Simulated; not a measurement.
# Te on the As site (charge +1) in BAs: levels by LDA and G0W0

Where do the states of Te on the As site (charge +1) in BAs lie, and how far does G0W0 move them?

Method: LDA, HSE06 and G0W0 in a supercell, plane waves, PAW.

## Step 1: Set-up

The cell holds 32 atoms: 16 B, 1 Te and 15 As. Cell: a = 8.274 Å, b = 8.274 Å, c = 8.274 Å, α = 109.5°, β = 109.5°, γ = 109.5°. It derives from BAs. Nearest the centre at fractional (0.000, 0.250, 0.000): Te17 at 0.00 Å, B2 at 2.21 Å, B1 at 2.21 Å, B5 at 2.21 Å, B16 at 2.21 Å, As23 at 3.41 Å, As18 at 3.41 Å, As20 at 3.41 Å. The cell carries charge +1.

The structure was relaxed with LDA (ions only). The runs that relaxed it are not among those shown. Spin-orbit coupling is left out unless a step names it.

## Step 2: The perfect supercell: LDA

This step: DFT, LDA, plane waves, PAW; PAW set soft_1.

File input.yaml:

```yaml
crystal:
  lattice:
    - [-4.777, 4.777, -4.777]
    - [4.777, 4.777, 4.777]
    - [4.777, -4.777, -4.777]
  atoms:
    - { symbol: B, position: [0.0, 0.0, 0.0] }
    - { symbol: B, position: [0.25, 0.5, 0.25] }
    - { symbol: B, position: [0.5, 0.0, 0.5] }
    - { symbol: B, position: [0.75, 0.5, 0.75] }
    - { symbol: B, position: [0.75, 0.25, 0.0] }
    - { symbol: B, position: [0.0, 0.75, 0.25] }
    - { symbol: B, position: [0.25, 0.25, 0.5] }
    - { symbol: B, position: [0.5, 0.75, 0.75] }
    - { symbol: B, position: [0.5, 0.5, 0.0] }
    - { symbol: B, position: [0.75, 0.0, 0.25] }
    - { symbol: B, position: [0.0, 0.5, 0.5] }
    - { symbol: B, position: [0.25, 0.0, 0.75] }
    - { symbol: B, position: [0.25, 0.75, 0.0] }
    - { symbol: B, position: [0.5, 0.25, 0.25] }
    - { symbol: B, position: [0.75, 0.75, 0.5] }
    - { symbol: B, position: [0.0, 0.25, 0.75] }
    - { symbol: As, position: [0.0, 0.25, 0.0] }
    - { symbol: As, position: [0.25, 0.75, 0.25] }
    - { symbol: As, position: [0.5, 0.25, 0.5] }
    - { symbol: As, position: [0.75, 0.75, 0.75] }
    - { symbol: As, position: [0.75, 0.5, 0.0] }
    - { symbol: As, position: [0.0, 0.0, 0.25] }
    - { symbol: As, position: [0.25, 0.5, 0.5] }
    - { symbol: As, position: [0.5, 0.0, 0.75] }
    - { symbol: As, position: [0.5, 0.75, 0.0] }
    - { symbol: As, position: [0.75, 0.25, 0.25] }
    - { symbol: As, position: [0.0, 0.75, 0.5] }
    - { symbol: As, position: [0.25, 0.25, 0.75] }
    - { symbol: As, position: [0.25, 0.0, 0.0] }
    - { symbol: As, position: [0.5, 0.5, 0.25] }
    - { symbol: As, position: [0.75, 0.0, 0.5] }
    - { symbol: As, position: [0.0, 0.5, 0.75] }
kpoints:
  mp_grid: { grid: [2, 2, 2] }
hamiltonian:
  xc: lda
  pseudopotentials: { kind: paw, paw: { folder: soft_1 }, xc_functional: pbe }
scf:
  occupations: { method: fixed }
  n_extra_bands: 11
output:
  eigenvalues: true
```

Started as:

```sh
> dft run input.yaml --threads 4 --pin off --max-ram 17510MiB --backend cpu --events-out ev --progress --plain --runs-dir out
```

Numbers of over 12 decimals in the logs are rounded to 6 here.

Output:

```text
scf.n_extra_bands = 11 over 144 filled bands (N_el = 288.0): the run solves 155 bands
Engine: dft, aarch64-unknown-linux-gnu
Pseudopotentials: kind: paw
Pseudopotential: B, paw, valence charge 3, recommended cutoff 420 eV (normal), soft_1/B.paw
Pseudopotential: As, paw, valence charge 15, recommended cutoff 420 eV (normal), soft_1/As.paw
Functional definition: SPW92
  exchange = slater_x
  correlation = pw_c
[...]
E_smearing   = -0.000000  (= −TS)
  E_closure    = 0.000000  (closes the sum)
  Σ components = -78776.320697   (vs F -78776.320697, Δ=0.00e0)
--- Band table (eV) ---
  k-point 0: bands = [... 140 lower, 8.4536, 10.4155, 10.4155, 10.4155, 11.7547, 11.7547, 11.7547, 11.8453, ... 7 higher]
  k-point 1: bands = [... 140 lower, 8.1713, 8.1713, 9.9331, 9.9331, 12.4082, 12.4082, 13.1455, 13.1455, ... 7 higher]
  k-point 2: bands = [... 140 lower, 8.6002, 8.6002, 8.6002, 8.6002, 12.0270, 12.0270, 12.0270, 12.0270, ... 7 higher]
[key lines of the parts left out:]
SCF converged after 8 iterations
Free energy (F): -78776.320697 eV
Fermi energy:    10.415505 eV
```

The job ended after 3 s (4 threads of Arm Neoverse V2, shared host; peak memory 1.2 GiB; 11 s of CPU time).

This step gave:

```yaml
gap: 1.339 eV
valence_top_at: k = Γ
conduction_bottom_at: k = Γ
least_direct_gap: 1.339 eV
```

In a supercell the zone is folded, so edges from different points of the primitive zone can meet at one k.

## Step 3: The perfect supercell: G0W0

Now the one-shot GW correction: screening in the RPA, then the self-energy of the levels asked for. This step takes PAW set soft_1 files.

This step: G0W0 on LDA, plane waves, PAW; PAW set soft_1.

input.yaml, as its differences from that of step 2:

```diff
@@ -45,4 +45,6 @@
   occupations: { method: fixed }
-  n_extra_bands: 11
-output:
-  eigenvalues: true
+gw:
+  n_empty_bands: 460
+  ecut_chi: 85.0
+  qp_bands: [v5, c5]
+  screening: { model: contour_deformation }
```

Output:

```text
[...]
Crystal: 32 atoms, lattice volume = 436.039 Å³
Basis set: ecut = 420 eV, 8583 PW (Γ)
Bands: 176, of which v1, the nominal top of the filled ones, is band 144 counted from 1 (143 counted from 0)
Symmetry: 384 space group operations
[...]
k-points: 3 of 8
[...]
0   147     11.7547    -7.6697    -3.9107   -12.3043  0.8076    12.4827    12.4786  root
[...]
2   146     12.0270    -8.4682    -3.7646   -12.9664  0.8009    12.7649    12.7607  root
     2   147     12.0270    -8.4682    -3.7646   -12.9664  0.8009    12.7649    12.7607  root
     2   148     12.0270    -8.4682    -3.7646   -12.9664  0.8009    12.7649    12.7607  root
     2   149     12.0270    -8.4682    -3.7646   -12.9664  0.8009    12.7649    12.7607  root
[key lines of the parts left out:]
SCF converged after 8 iterations
Free energy (F): -78776.320697 eV
Fermi energy:    10.415504 eV
```

Elapsed: 3.5 min, on 4 threads; peak memory 3.8 GiB.

This step gave:

| Item | Value |
| --- | --- |
| bands summed | 604 |
| RPA ε∞ on this mesh (eigenvalues) | 9.957, 9.957, 9.957 |
| plane waves in the screening matrix | 767 |
| G0W0 gap on the mesh | 1.810 eV |
| k of the valence top | 0, 0, 0 |
| k of the conduction bottom | 0, 0, 0 |
| starting gap on the mesh | 1.339 eV |
| least direct G0W0 gap on the computed points | 1.810 eV |

The gap on the mesh goes from 1.34 eV to 1.81 eV, a correction of +0.47 eV, though a band edge has moved to another state.

## Step 4: The perfect supercell: HSE06

HSE06 mixes in a quarter of exact exchange at short range. Exchange couples all pairs of k points, which makes a full band path dear, so levels are read on the mesh and at chosen points.

This step: DFT, HSE06, plane waves, PAW; PAW set soft_1.

input.yaml, as its differences from that of step 3:

```diff
@@ -41,10 +41,8 @@
 hamiltonian:
-  xc: lda
-  pseudopotentials: { kind: paw, paw: { folder: soft_1 }, xc_functional: pbe }
+  xc: hse06
+  pseudopotentials: { kind: paw, paw: { folder: soft_1 } }
 scf:
   occupations: { method: fixed }
-gw:
-  n_empty_bands: 460
-  ecut_chi: 85.0
-  qp_bands: [v5, c5]
-  screening: { model: contour_deformation }
+  n_extra_bands: 7
+output:
+  eigenvalues: true
```

Output:

```text
[...]
davidson cushion auto → on  (no smearing: the cushion is to keep the highest requested band from converging to the state above it; pin scf.eigensolver.cushion to override)
Crystal: 32 atoms, lattice volume = 436.039 Å³
Basis set: ecut = 420 eV, 8583 PW (Γ)
Bands: 151, of which v1, the nominal top of the filled ones, is band 144 counted from 1 (143 counted from 0)
Symmetry: 384 space group operations
[...]
k-points: 3 of 8
[...]
Free energy (F): -80215.959768 eV
Frozen-core exchange: fock
[...]
Internal energy: -80215.959768 eV  (E = F + TS)
E sigma→0 (E₀):  -80215.959768 eV
Fermi energy:    10.314273 eV
[...]
--- Band table (eV) ---
  k-point 0: bands = [... 140 lower, 8.1721, 10.3143, 10.3143, 10.3143, 12.3835, 12.3835, 12.3835, 12.4542, ... 3 higher]
  k-point 1: bands = [... 140 lower, 7.9135, 7.9135, 9.7905, 9.7905, 13.0699, 13.0699, 13.8606, 13.8606, ... 3 higher]
  k-point 2: bands = [... 140 lower, 8.3261, 8.3261, 8.3261, 8.3261, 12.6671, 12.6671, 12.6671, 12.6671, ... 3 higher]
```

Elapsed: 73 s, on 4 threads; peak memory 3.5 GiB.

This step gave:

- gap: 2.069 eV
- valence top at: k = Γ
- conduction bottom at: k = Γ
- least direct gap: 2.069 eV

The gap stands +0.73 eV against LDA.

## Step 5: Is the closed shell lowest? The triplet at this geometry

This step: DFT, LDA, plane waves, PAW; PAW set soft_1.

File input.yaml:

```yaml
crystal:
  lattice:
    - [-4.777, 4.777, -4.777]
    - [4.777, 4.777, 4.777]
    - [4.777, -4.777, -4.777]
  atoms:
    - { symbol: B, position: [0.0, -0.0174401249, 0.0] }
    - { symbol: B, position: [0.2674401249, 0.5174401249, 0.2674401249] }
    - { symbol: B, position: [0.5011659057, 0.0023438264, 0.5011659057] }
    - { symbol: B, position: [0.7488220793, 0.4976561736, 0.7488220793] }
    - { symbol: B, position: [0.7325598751, 0.25, 0.0] }
    - { symbol: B, position: [0.0, 0.7488340943, 0.2511779207] }
    - { symbol: B, position: [0.2511779207, 0.25, 0.4988340943] }
    - { symbol: B, position: [0.5011659057, 0.7511659057, 0.7523438264] }
    - { symbol: B, position: [0.4988340943, 0.5011779207, 0.0] }
    - { symbol: B, position: [0.7488220793, -0.0011779207, 0.2476561736] }
    - { symbol: B, position: [0.0, 0.5011779207, 0.4988340943] }
    - { symbol: B, position: [0.2476561736, -0.0011779207, 0.7488220793] }
    - { symbol: B, position: [0.2511779207, 0.7488340943, 0.0] }
    - { symbol: B, position: [0.4988340943, 0.25, 0.2511779207] }
    - { symbol: B, position: [0.7523438264, 0.7511659057, 0.5011659057] }
    - { symbol: B, position: [0.0, 0.25, 0.7325598751] }
    - { symbol: Te, position: [0.0, 0.25, 0.0] }
    - { symbol: As, position: [0.2521831612, 0.7547175544, 0.2521831612] }
    - { symbol: As, position: [0.5, 0.25, 0.5] }
    - { symbol: As, position: [0.7474656068, 0.7452824456, 0.7474656068] }
    - { symbol: As, position: [0.7478168388, 0.5025343932, 0.0] }
    - { symbol: As, position: [0.0, -0.0021831612, 0.2525343932] }
    - { symbol: As, position: [0.2521831612, 0.5021831612, 0.5047175544] }
    - { symbol: As, position: [0.4952824456, -0.0025343932, 0.7474656068] }
    - { symbol: As, position: [0.5, 0.75, 0.0] }
    - { symbol: As, position: [0.7478168388, 0.25, 0.2525343932] }
    - { symbol: As, position: [0.0, 0.75, 0.5] }
    - { symbol: As, position: [0.2525343932, 0.25, 0.7478168388] }
    - { symbol: As, position: [0.2525343932, -0.0021831612, 0.0] }
    - { symbol: As, position: [0.5047175544, 0.5021831612, 0.2521831612] }
    - { symbol: As, position: [0.7474656068, -0.0025343932, 0.4952824456] }
    - { symbol: As, position: [0.0, 0.5025343932, 0.7478168388] }
total_charge: 1
kpoints:
  mp_grid: { grid: [2, 2, 2] }
hamiltonian:
  xc: lda
  pseudopotentials: { kind: paw, paw: { folder: soft_1 }, xc_functional: pbe }
scf:
  occupations: { method: fermi_dirac, width: 0.01 }
  n_extra_bands: 14
output:
  eigenvalues: true
magnetization:
  spin_polarized: true
  initial_magnetization: 2.0
  spin_locking: { lock_magnetization: hard }
```

Output:

```text
Warning: the band count 159 (scf.n_extra_bands) hosts the net moment |M| = 2.0000 μB (N_el = 288) but caps the reachable moment at 2·n_bands − N_el = 30.0000 μB, below the 177 bands that the automatic rule leaves for it — a moment growing past the seed, or the majority channel's smearing tail, pins there with fewer empty majority states than that count leaves; raise or omit scf.n_extra_bands unless the cap is intended
[...]
k-point 0 ↑: bands = [... 140 lower, 8.7110, 10.6224, 10.6224, 10.6224, 11.8403, 12.0123, 12.0123, 12.0123, ... 11 higher]
  k-point 1 ↑: bands = [... 140 lower, 8.3661, 8.4181, 10.1273, 10.1550, 12.5362, 12.6397, 13.2103, 13.2487, ... 11 higher]
  k-point 2 ↑: bands = [... 140 lower, 8.8254, 8.8314, 8.8314, 8.8314, 12.1711, 12.1711, 12.1711, 12.2475, ... 11 higher]
  k-point 2 ↓: bands = [... 140 lower, 8.9001, 8.9035, 8.9035, 8.9035, 12.2462, 12.2462, 12.2462, 12.3164, ... 11 higher]
[key lines of the parts left out:]
SCF converged after 10 iterations
Magnetization: 2.0000 μB (145.0000 up, 143.0000 down)
Free energy (F): -80837.834348 eV
Fermi energy:    11.200037 (↑ 12.178053, ↓ 10.222020) eV
```

Run time: 7.7 s. Hardware: 4 threads; peak memory 1.6 GiB.

## Step 6: The defect cell: LDA

input.yaml, as its differences from that of step 5:

```diff
@@ -45,9 +45,17 @@
 scf:
-  occupations: { method: fermi_dirac, width: 0.01 }
-  n_extra_bands: 14
+  occupations: { method: fixed }
+  n_extra_bands: 11
 output:
   eigenvalues: true
-magnetization:
-  spin_polarized: true
-  initial_magnetization: 2.0
-  spin_locking: { lock_magnetization: hard }
+  band_densities:
+    - { bands: [v5, v5] }
+    - { bands: [v4, v4] }
+    - { bands: [v3, v3] }
+    - { bands: [v2, v2] }
+    - { bands: [v1, v1] }
+    - { bands: [c1, c1] }
+    - { bands: [c2, c2] }
+    - { bands: [c3, c3] }
+    - { bands: [c4, c4] }
+    - { bands: [c5, c5] }
+  volumetric_format: npy
```

Output:

```text
[...]
Crystal: 32 atoms, lattice volume = 436.039 Å³
Basis set: ecut = 420 eV, 8583 PW (Γ)
Bands: 155, of which v1, the nominal top of the filled ones, is band 144 counted from 1 (143 counted from 0)
Symmetry: 24 space group operations
[...]
k-points: 3 of 8
[...]
SCF iter   1: F=—  HF=-80850.195621 eV  |F-HF|=—  |Δ(HF+E_count)|=         —  Δρ=7.47e-2  dr2=3.16e1  ethr=3.10e-3  ⟨swp⟩=4.7  Hψ=1595  notcnv=0  defer=18
[...]
SCF iter   9: F=-80839.477997 eV  HF=-80839.477997 eV  |F-HF|=5.89e-9  |Δ(HF+E_count)|=   2.62e-8  Δρ=1.57e-6  dr2=1.12e-8  ethr=3.47e-11  ⟨swp⟩=11.7  Hψ=2032  notcnv=0
SCF 1 converged in 9 iterations: F = -80839.477997 eV  dr2 = 1.12e-8
[...]
SCF converged after 9 iterations
Free energy (F): -80839.477997 eV
[...]
Internal energy: -80839.477997 eV  (E = F + TS)
E sigma→0 (E₀):  -80839.477997 eV
Fermi energy:    10.702900 eV
[...]
--- Band table (eV) ---
  k-point 0: bands = [... 140 lower, 8.7991, 10.7029, 10.7029, 10.7029, 11.8859, 12.0547, 12.0547, 12.0547, ... 7 higher]
  k-point 1: bands = [... 140 lower, 8.4471, 8.4878, 10.1937, 10.2459, 12.5667, 12.6993, 13.2543, 13.2902, ... 7 higher]
  k-point 2: bands = [... 140 lower, 8.9016, 8.9056, 8.9056, 8.9056, 12.2153, 12.2153, 12.2153, 12.2950, ... 7 higher]
--- Band densities, each state counted as filled ---
  window                                       electrons  max residual (eV)  cut levels
  bands: [v5, v5]                               2.000000             4.4e-6           2
  bands: [v4, v4]                               2.000000             4.1e-6           2
  bands: [v3, v3]                               2.000000             1.7e-5           2
  bands: [v2, v2]                               2.000000             1.7e-5           2
  bands: [v1, v1]                               2.000000             1.7e-5           2
  bands: [c1, c1]                               2.000000             8.4e-7           1
  bands: [c2, c2]                               2.000000             2.6e-6           2
  bands: [c3, c3]                               2.000000             2.6e-6           2
  bands: [c4, c4]                               2.000000             2.6e-6           1
  bands: [c5, c5]                               2.000000             1.6e-6           2
```

The job ended after 13 s (4 threads; peak memory 1.6 GiB).

Reading the cycles: dr2 is the Hartree energy of the density residual (eV), the measure of convergence; HF is the Harris–Foulkes estimate of the energy, which meets the free energy F at convergence.

This step gave:

- highest filled to lowest empty level: 1.183 eV
- highest filled level at: k = Γ
- lowest empty level at: k = Γ
- least direct gap: 1.183 eV

Levels on the run's own zero; densities are means over the k mesh. Frontier bands, by row:

| band | lowest (eV) | highest (eV) | share of its density within 3 A of the centre | share of the cell's volume | participation ratio |
| --- | --- | --- | --- | --- | --- |
| v5 | 8.445 | 8.902 | 0.1433 | 0.2599 | 0.5383 |
| v4 | 8.447 | 8.902 | 0.0825 | 0.2599 | 0.3635 |
| v3 | 8.488 | 10.7 | 0.2015 | 0.2599 | 0.57 |
| v2 | 8.906 | 10.7 | 0.2828 | 0.2599 | 0.4602 |
| v1 | 8.906 | 10.7 | 0.165 | 0.2599 | 0.4404 |
| c1 | 11.89 | 12.57 | 0.3858 | 0.2599 | 0.6554 |
| c2 | 12.05 | 12.7 | 0.2036 | 0.2599 | 0.8446 |
| c3 | 12.05 | 13.25 | 0.3535 | 0.2599 | 0.6115 |
| c4 | 12.05 | 13.29 | 0.337 | 0.2599 | 0.6442 |
| c5 | 12.1 | 13.37 | 0.3525 | 0.2599 | 0.5709 |

Band density in the ac plane at fractional y = 0.250, through the centre, with atoms of B and Te and As within 0.45 Å of it.

Ten steps, logarithmic in the rise over the least value, from '0' (0.02 × 1e-2 Å⁻³) to '9' (2.47 × 1e-2 Å⁻³), each cell a mean:
```
64431122332003677556546
55421234443114676445544
65322456653224554223455
65334567654223432112356
65555556653223321001245
56665316642223321001245
77766566642244432112467
76666777644467653223577
54456888765688864334566
22357889877789874333443
01357899997658864222210
12578899997067642222210
23578889998777542234332
24577777899997644455543
23566555789998766666643
23444334579999876667642
12232103578998876156532
01111013578888875355421
12221124678877666554211
44432134677755566653223
44542124555533467653344
54442123343212467655554
75441012222102577566656
```
Columns run along a (8.3 Å), rows up along c (8.3 Å). Atoms in or near the plane, at fractional coordinates: B at (0.73, 0.00), B at (0.25, 0.50), B at (0.50, 0.25), B at (0.00, 0.73), Te at (0.00, 0.00), As at (0.50, 0.50), As at (0.75, 0.25), As at (0.25, 0.75).

Band density in the ac plane at fractional y = 0.250, through the centre, with atoms of B and Te and As within 0.45 Å of it.

Ten steps, logarithmic in the rise over the least value, from '_' (-0.08 × 1e-2 Å⁻³) to '@' (3.80 × 1e-2 Å⁻³), each cell a mean:
```
==------::::::::::::::::::::--============--==
====----::----------::::::::--====----====----
====--------====----::::::----------------====
====----========----::::::--------::::----====
====----========----::::::::----::::::::----==
====----==----====--::::::::--::::::::::----==
====----==========--------======--::::----====
==------==++++========++******++==::------====
------==++++++++******####%%##**==------------
::::--++****++##%%%%%%%%%%%%%%**==::::----::::
::--==**%%####@@@@@@%%****%%##**--::::::::::::
::--++##@@%%%%@@@@@@##__**%%##++--::::::::::::
::--**##%%####%%@@@@%%##%%%%**==--::::::::::::
::--++####++++**##%%@@@@@@%%**==------------::
::--++++++--==++**##@@@@@@%%**======--------::
::--====--::--==++**%%@@@@##++============--::
::::------::::--==++##%%##++++++==--======--::
::::::::::::::::--++##%%##**++++==--====----::
::----::::::----++##%%@@%%**++==========--::::
--------::::--==++######**++==----------------
----------::--==++++**++==--------------------
==--------::::------------::----============--
++==----::::::::::::::::::::--================
```
Columns run along a (8.3 Å), rows up along c (8.3 Å). Atoms in or near the plane, at fractional coordinates: B at (0.73, 0.00), B at (0.25, 0.50), B at (0.50, 0.25), B at (0.00, 0.73), Te at (0.00, 0.00), As at (0.50, 0.50), As at (0.75, 0.25), As at (0.25, 0.75).

The triplet lies +1.64 eV from this closed shell.

(Continued in part 2 of 2.)

[Paths, hosts, dates, memory and timing lines, banners, echoed tables and standing remarks are left out of the program output.]

[Logs are printed without paths, hosts, clocks, repeated set-up lines and the standing remarks that a program may print on its own settings, such as how far it seeks lower states.]

[Runs of the session that timed out or met a known fault of the program may be left out.]

[Cells called generated may have been cut or substituted from an entry of the Crystallography Open Database or the Materials Project.]

[Hosts, paths, dates, database ids (printed as entryN), source tags and the programs' standing remarks are cut or masked in the printed files.]
